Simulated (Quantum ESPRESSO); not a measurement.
# NaF (Fm-3m): a volume series of phonon spectra, part 2 of 8

Aim: how the vibrations of NaF shift with volume, and the expansion that follows.

Measurements to reproduce:
- volume expansion coefficient 95.1 1e-6/K and heat capacity C_P per formula unit 46.9 J/mol/K near room temperature (given in “High-Throughput Prediction of Finite-Temperature Properties using the Quasi-Harmonic Approximation”, 2016, arXiv:1603.06924)
- volume expansion coefficient 102.6 1e-6/K near room temperature (given in “Descriptors for thermal expansion in solids”, 2017, arXiv:1701.03966)

Quantum ESPRESSO 7.5; DFT LDA, scalar-relativistic, plane waves, GBRV ultrasoft pseudopotentials.

So far. Step 2 (Probe on a coarse mesh): The start is under -3.9 GPa at this level and looks like an insulator or semiconductor on this mesh.

## (3) Finding the static equilibrium

The vibrations must be taken about the equilibrium of this functional, not about the starting cell, so the structure is relaxed.

relax.in reads:

```
&CONTROL
  calculation   = 'vc-relax'
  prefix        = 'x'
  outdir        = './tmp'
  pseudo_dir    = './pseudo'
  tprnfor       = .true.
  tstress       = .true.
  forc_conv_thr = 2.0d-05
  etot_conv_thr = 1.0d-07
  nstep         = 40
/
&SYSTEM
  ibrav       = 0
  nat         = 2
  ntyp        = 2
  ecutwfc     = 45.0
  ecutrho     = 270.0
  occupations = 'fixed'
  nbnd        = 10
/
&ELECTRONS
  conv_thr         = 1.0d-11
  mixing_beta      = 0.7
  electron_maxstep = 100
/
&IONS
/
&CELL
  press_conv_thr = 0.1
/
ATOMIC_SPECIES
 Na     22.9898  Na.upf
 F      18.9984  F.upf
CELL_PARAMETERS angstrom
     0.000000000    2.320000000    2.320000000
     2.320000000    0.000000000    2.320000000
     2.320000000    2.320000000    0.000000000
ATOMIC_POSITIONS crystal
 Na     0.000000000   0.000000000   0.000000000
 F      0.500000000   0.500000000   0.500000000
K_POINTS automatic
 8 8 8 0 0 0
```

The run is started by

```bash
OMP_NUM_THREADS=1 mpirun -n 8 pw.x -nk 8 -in relax.in > relax.out
```

Output:

```text
[banner, memory and clock lines left out]
Program PWSCF v.7.5

     Message from routine setup:
     using ibrav=0 with symmetry is DISCOURAGED, use correct ibrav instead

     G-vector sticks info

     bravais-lattice index     =            0
     lattice parameter (alat)  =       6.2001  a.u.
     unit-cell volume          =     168.5352 (a.u.)^3
     number of atoms/cell      =            2
     number of atomic types    =            2
     number of electrons       =        16.00
     number of Kohn-Sham states=           10
     kinetic-energy cutoff     =      45.0000  Ry
     charge density cutoff     =     270.0000  Ry
     scf convergence threshold =      1.0E-11
     mixing beta               =       0.7000
     number of iterations used =            8  plain     mixing
     energy convergence thresh.=      1.0E-07
     force convergence thresh. =      2.0E-05
     press convergence thresh. =      1.0E-01
     Exchange-correlation=  SLA  PZ   NOGX NOGC
                           (   1   1   0   0   0   0   0)
     nstep                     =           40

     celldm(1)=   6.200145  celldm(2)=   0.000000  celldm(3)=   0.000000
     celldm(4)=   0.000000  celldm(5)=   0.000000  celldm(6)=   0.000000

     crystal axes: (cart. coord. in units of alat)
               a(1) = (   0.000000   0.707107   0.707107 )
               a(2) = (   0.707107   0.000000   0.707107 )
               a(3) = (   0.707107   0.707107   0.000000 )

     reciprocal axes: (cart. coord. in units 2 pi/alat)
               b(1) = ( -0.707107  0.707107  0.707107 )
               b(2) = (  0.707107 -0.707107  0.707107 )
               b(3) = (  0.707107  0.707107 -0.707107 )

     PseudoPot. # 1 for Na read from file:
     ./pseudo/Na.upf
     Pseudo is Ultrasoft, Zval =  9.0
     Using radial grid of  819 points,  5 beta functions with:
                l(1) =   0
                l(2) =   0
                l(3) =   1
                l(4) =   1
                l(5) =   2
     Q(r) pseudized with  8 coefficients,  rinner =    1.250   1.250   1.250
                                                       1.250   1.250

     PseudoPot. # 2 for F  read from file:
     ./pseudo/F.upf
     Pseudo is Ultrasoft, Zval =  7.0
     Using radial grid of  799 points,  4 beta functions with:
                l(1) =   0
                l(2) =   0
                l(3) =   1
                l(4) =   1
     Q(r) pseudized with  8 coefficients,  rinner =    0.950   0.950   0.950

     atomic species   valence    mass     pseudopotential
     Na                9.00    22.98980     Na( 1.00)
     F                 7.00    18.99840     F ( 1.00)

     48 Sym. Ops., with inversion, found

   Cartesian axes

     site n.     atom                  positions (alat units)
         1        Na     tau(   1) = (   0.0000000   0.0000000   0.0000000  )
         2        F      tau(   2) = (   0.7071068   0.7071068   0.7071068  )

     number of k points=    29
                       cart. coord. in units 2pi/alat
        k(    1) = (   0.0000000   0.0000000   0.0000000), wk =   0.0039062
        k(    2) = (   0.0883883   0.0883883  -0.0883883), wk =   0.0312500
        k(    3) = (   0.1767767   0.1767767  -0.1767767), wk =   0.0312500
        k(    4) = (   0.2651650   0.2651650  -0.2651650), wk =   0.0312500
        k(    5) = (  -0.3535534  -0.3535534   0.3535534), wk =   0.0156250
        k(    6) = (   0.1767767   0.0000000   0.0000000), wk =   0.0234375
        k(    7) = (   0.2651650   0.0883883  -0.0883883), wk =   0.0937500
        k(    8) = (   0.3535534   0.1767767  -0.1767767), wk =   0.0937500
        k(    9) = (  -0.2651650  -0.4419417   0.4419417), wk =   0.0937500
        k(   10) = (  -0.1767767  -0.3535534   0.3535534), wk =   0.0937500
        k(   11) = (  -0.0883883  -0.2651650   0.2651650), wk =   0.0937500
        k(   12) = (   0.0000000  -0.1767767   0.1767767), wk =   0.0468750
        k(   13) = (   0.3535534   0.0000000   0.0000000), wk =   0.0234375
        k(   14) = (   0.4419417   0.0883883  -0.0883883), wk =   0.0937500
        k(   15) = (  -0.1767767  -0.5303301   0.5303301), wk =   0.0937500
        k(   16) = (  -0.0883883  -0.4419417   0.4419417), wk =   0.0937500
[...]
Dense  grid:    12627 G-vectors     FFT dimensions: (  36,  36,  36)

     Smooth grid:     6855 G-vectors     FFT dimensions: (  27,  27,  27)

     Initial potential from superposition of free atoms

     starting charge      15.9945, renormalised to      16.0000
     Starting wfcs are    9 randomized atomic wfcs +    1 random wfcs

     per-process dynamical memory:    17.9 Mb

     Self-consistent Calculation

     iteration #  1     ecut=    45.00 Ry     beta= 0.70
     Davidson diagonalization with overlap
     ethr =  1.00E-02,  avg # of iterations =  4.6

     total energy              =    -143.84272171 Ry
     estimated scf accuracy    <       0.19479747 Ry

     iteration #  2     ecut=    45.00 Ry     beta= 0.70
     Davidson diagonalization with overlap
     ethr =  1.22E-03,  avg # of iterations =  2.0

     total energy              =    -143.88240608 Ry
     estimated scf accuracy    <       0.23416964 Ry

     iteration #  3     ecut=    45.00 Ry     beta= 0.70
     Davidson diagonalization with overlap
     ethr =  1.22E-03,  avg # of iterations =  2.0

     total energy              =    -143.92957305 Ry
     estimated scf accuracy    <       0.00139931 Ry

     iteration #  4     ecut=    45.00 Ry     beta= 0.70
     Davidson diagonalization with overlap
     ethr =  8.75E-06,  avg # of iterations =  2.8

     total energy              =    -143.92977210 Ry
     estimated scf accuracy    <       0.00003841 Ry

     iteration #  5     ecut=    45.00 Ry     beta= 0.70
     Davidson diagonalization with overlap
     ethr =  2.40E-07,  avg # of iterations =  2.3

     total energy              =    -143.92977749 Ry
     estimated scf accuracy    <       0.00000180 Ry

     iteration #  6     ecut=    45.00 Ry     beta= 0.70
     Davidson diagonalization with overlap
     ethr =  1.13E-08,  avg # of iterations =  2.0

     total energy              =    -143.92977764 Ry
     estimated scf accuracy    <       0.00000037 Ry

     iteration #  7     ecut=    45.00 Ry     beta= 0.70
     Davidson diagonalization with overlap
     ethr =  2.32E-09,  avg # of iterations =  1.0

     total energy              =    -143.92977767 Ry
     estimated scf accuracy    <          4.3E-09 Ry

     iteration #  8     ecut=    45.00 Ry     beta= 0.70
     Davidson diagonalization with overlap
     ethr =  2.70E-11,  avg # of iterations =  2.0

[...]
b(1) = ( -0.725399  0.725399  0.725399 )
               b(2) = (  0.725399 -0.725399  0.725399 )
               b(3) = (  0.725399  0.725399 -0.725399 )

     PseudoPot. # 1 for Na read from file:
     ./pseudo/Na.upf
     Pseudo is Ultrasoft, Zval =  9.0
     Using radial grid of  819 points,  5 beta functions with:
                l(1) =   0
                l(2) =   0
                l(3) =   1
                l(4) =   1
                l(5) =   2
     Q(r) pseudized with  8 coefficients,  rinner =    1.250   1.250   1.250
[...]
PseudoPot. # 2 for F  read from file:
     ./pseudo/F.upf
     Pseudo is Ultrasoft, Zval =  7.0
     Using radial grid of  799 points,  4 beta functions with:
                l(1) =   0
                l(2) =   0
                l(3) =   1
                l(4) =   1
     Q(r) pseudized with  8 coefficients,  rinner =    0.950   0.950   0.950

     atomic species   valence    mass     pseudopotential
     Na                9.00    22.98980     Na( 1.00)
     F                 7.00    18.99840     F ( 1.00)

     48 Sym. Ops., with inversion, found

   Cartesian axes

     site n.     atom                  positions (alat units)
         1        Na     tau(   1) = (  -0.0000000  -0.0000000   0.0000000  )
         2        F      tau(   2) = (   0.6892760   0.6892760   0.6892760  )

     number of k points=    29
                       cart. coord. in units 2pi/alat
[...]
k(   22) = (   0.3626994   0.1813497  -0.0000000), wk =   0.0937500
        k(   23) = (  -0.2720246  -0.4533743   0.6347240), wk =   0.1875000
        k(   24) = (  -0.1813497  -0.3626994   0.5440491), wk =   0.0937500
        k(   25) = (  -0.1813497  -0.5440491   0.7253989), wk =   0.0937500
        k(   26) = (  -0.0906749  -0.4533743   0.6347240), wk =   0.1875000
        k(   27) = (  -0.0000000  -0.3626994   0.5440491), wk =   0.0937500
        k(   28) = (  -0.7253989   0.1813497   0.0000000), wk =   0.0468750
        k(   29) = (  -0.7253989   0.3626994   0.0000000), wk =   0.0234375

     Dense  grid:    11647 G-vectors     FFT dimensions: (  32,  32,  32)

     Smooth grid:     6375 G-vectors     FFT dimensions: (  25,  25,  25)

     Initial potential from superposition of free atoms

     starting charge      15.9945, renormalised to      16.0000
     Starting wfcs are    9 randomized atomic wfcs +    1 random wfcs

     per-process dynamical memory:    18.9 Mb

     Self-consistent Calculation

[...]
total energy              =    -143.93133387 Ry
[...]
iteration #  4     ecut=    45.00 Ry     beta= 0.70
     Davidson diagonalization with overlap
     ethr =  7.46E-06,  avg # of iterations =  1.9

     total energy              =    -143.93149937 Ry
     estimated scf accuracy    <       0.00002548 Ry

     iteration #  5     ecut=    45.00 Ry     beta= 0.70
     Davidson diagonalization with overlap
     ethr =  1.59E-07,  avg # of iterations =  2.0

     total energy              =    -143.93150250 Ry
     estimated scf accuracy    <       0.00000125 Ry

     iteration #  6     ecut=    45.00 Ry     beta= 0.70
     Davidson diagonalization with overlap
     ethr =  7.82E-09,  avg # of iterations =  1.9

     total energy              =    -143.93150261 Ry
     estimated scf accuracy    <       0.00000012 Ry

     iteration #  7     ecut=    45.00 Ry     beta= 0.70
     Davidson diagonalization with overlap
     ethr =  7.43E-10,  avg # of iterations =  1.2

     total energy              =    -143.93150262 Ry
     estimated scf accuracy    <          1.5E-09 Ry

     iteration #  8     ecut=    45.00 Ry     beta= 0.70
     Davidson diagonalization with overlap
     ethr =  9.20E-12,  avg # of iterations =  2.0

     total energy              =    -143.93150262 Ry
     estimated scf accuracy    <          7.1E-11 Ry

     iteration #  9     ecut=    45.00 Ry     beta= 0.70
     Davidson diagonalization with overlap
     ethr =  4.43E-13,  avg # of iterations =  2.0

     total energy              =    -143.93150262 Ry
     estimated scf accuracy    <          4.6E-12 Ry

     iteration # 10     ecut=    45.00 Ry     beta= 0.70
     Davidson diagonalization with overlap
     ethr =  1.00E-13,  avg # of iterations =  1.0

     total energy              =    -143.93150262 Ry
     estimated scf accuracy    <          1.6E-13 Ry

     iteration # 11     ecut=    45.00 Ry     beta= 0.70
     Davidson diagonalization with overlap
     ethr =  1.00E-13,  avg # of iterations =  1.0

     End of self-consistent calculation

          k = 0.0000 0.0000 0.0000 (   821 PWs)   bands (ev):

[...]
k = 0.2720 0.2720-0.2720 (   796 PWs)   bands (ev):

[...]
k = 0.1813 0.0000-0.0000 (   805 PWs)   bands (ev):

[...]
k = 0.2720 0.0907-0.0907 (   804 PWs)   bands (ev):

[...]
k = 0.3627 0.1813-0.1813 (   788 PWs)   bands (ev):

[...]
k = 0.3627 0.0000-0.0000 (   817 PWs)   bands (ev):

[...]
k = 0.4534 0.0907-0.0907 (   800 PWs)   bands (ev):

[...]
k = 0.5440 0.0000-0.0000 (   801 PWs)   bands (ev):

[...]
k =-0.0907-0.6347 0.6347 (   786 PWs)   bands (ev):

[...]
k =-0.0000-0.5440 0.5440 (   798 PWs)   bands (ev):

[...]
k =-0.7254-0.0000 0.0000 (   790 PWs)   bands (ev):

[...]
k = 0.3627 0.1813-0.0000 (   800 PWs)   bands (ev):

   -45.2225 -18.4865 -17.7348 -17.7040 -17.0704  -0.2931   0.5344   0.6497
    10.2612  15.4369

          k =-0.2720-0.4534 0.6347 (   794 PWs)   bands (ev):

   -45.2167 -18.5360 -17.7551 -17.7169 -16.9737  -0.5239   0.3224   0.5474
    11.7360  14.5279

          k =-0.1813-0.3627 0.5440 (   802 PWs)   bands (ev):

   -45.2143 -18.5540 -17.7593 -17.7266 -16.9361  -0.6053   0.2297   0.5032
    12.7684  13.8105

          k =-0.1813-0.5440 0.7254 (   793 PWs)   bands (ev):

   -45.2144 -18.3316 -17.7630 -17.7580 -17.1761  -0.4541   0.3475   0.4510
    12.3596  14.4136

          k =-0.0907-0.4534 0.6347 (   788 PWs)   bands (ev):

   -45.2120 -18.3350 -17.8094 -17.7646 -17.1147  -0.3452   0.0542   0.3927
    13.6275  14.0550

          k =-0.0000-0.3627 0.5440 (   788 PWs)   bands (ev):

   -45.2130 -18.4279 -17.8029 -17.7431 -17.0302  -0.3448  -0.0003   0.4434
    13.0472  14.3547

          k =-0.7254 0.1813 0.0000 (   786 PWs)   bands (ev):

   -45.2112 -18.1103 -17.8602 -17.7747 -17.3129  -0.4268   0.2748   0.3399
    14.0565  14.2464

          k =-0.7254 0.3627 0.0000 (   792 PWs)   bands (ev):

   -45.2111 -18.2629 -17.8173 -17.8173 -17.1352  -0.0984  -0.0984   0.2361
    14.1810  14.1810

     highest occupied, lowest unoccupied level (ev):     0.9061    7.2452

!    total energy              =    -143.93150262 Ry
     estimated scf accuracy    <          5.3E-15 Ry

     The total energy is the sum of the following terms:
     one-electron contribution =     -83.29705166 Ry
     hartree contribution      =      48.43098071 Ry
     xc contribution           =     -23.26697998 Ry
     ewald contribution        =     -85.79845170 Ry

     convergence has been achieved in  11 iterations

     Forces acting on atoms (cartesian axes, Ry/au):

     atom    1 type  1   force =     0.00000000   -0.00000000    0.00000000
     atom    2 type  2   force =    -0.00000000    0.00000000   -0.00000000

     Total force =     0.000000     Total SCF correction =     0.000000

     Computing stress (Cartesian axis) and pressure

          total   stress  (Ry/bohr**3)                   (kbar)     P=       -0.05
  -0.00000033  -0.00000000  -0.00000000           -0.05       -0.00       -0.00
  -0.00000000  -0.00000033  -0.00000000           -0.00       -0.05       -0.00
  -0.00000000  -0.00000000  -0.00000033           -0.00       -0.00       -0.05

     XML data file, charge density, pseudopotentials, collected wavefunctions
```

The job ended after 3.4 s (8 MPI ranks of AMD EPYC 9R45, shared host; 25 s of CPU time).

Relaxation path:

```
step  energy less that of the first step (eV)  largest force (eV/Å)  volume (Å³)
   1                                   0.0000                0.0000        24.97
   2                                  -0.0108                0.0000        24.48
   3                                  -0.0213                0.0000        23.75
   4                                  -0.0241                0.0000        23.06
   5                                  -0.0241                0.0000        23.14
   6                                  -0.0241                0.0000        23.13
   7                                  -0.0235                0.0000        23.13
```

```csv
"conventional cell, symmetrised",before,after,change
a (Å),4.640,4.523,-2.5 %
b (Å),4.640,4.523,-2.5 %
c (Å),4.640,4.523,-2.5 %
volume (Å³/atom),12.49,11.57,-7.4 %
```

The relaxed structure:

```cif
data_structure
_symmetry_space_group_name_H-M 'P 1'
_symmetry_Int_Tables_number 1
_cell_length_a 3.1982
_cell_length_b 3.1982
_cell_length_c 3.1982
_cell_angle_alpha 60.000
_cell_angle_beta 60.000
_cell_angle_gamma 60.000
_cell_volume 23.13
loop_
_atom_site_label
_atom_site_type_symbol
_atom_site_fract_x
_atom_site_fract_y
_atom_site_fract_z
_atom_site_occupancy
Na1 Na 0.00000 0.00000 0.00000 1
F2 F 0.50000 0.50000 0.50000 1
```

Numbers from this step:

```
volume per atom   : 11.57 Å³
pressure          : -0.005 GPa
gap on the k-mesh : 6.339 eV
```

After the last step pw.x solved the final cell once more on a basis chosen for it, which moves the energy without moving the atoms.

(Continued in part 3 of 8.)

[Logs are printed without paths, hosts, clocks, repeated set-up lines and the standing remarks that a program may print on its own settings, such as how far it seeks lower states.]

[Hosts, paths, dates, database ids (printed as entryN), source tags and the programs' standing remarks are cut or masked in the printed files.]

[A step with changed settings may run another functional than the one named; its input shows which.]

[Of the runs on displaced cells, only some may be shown.]
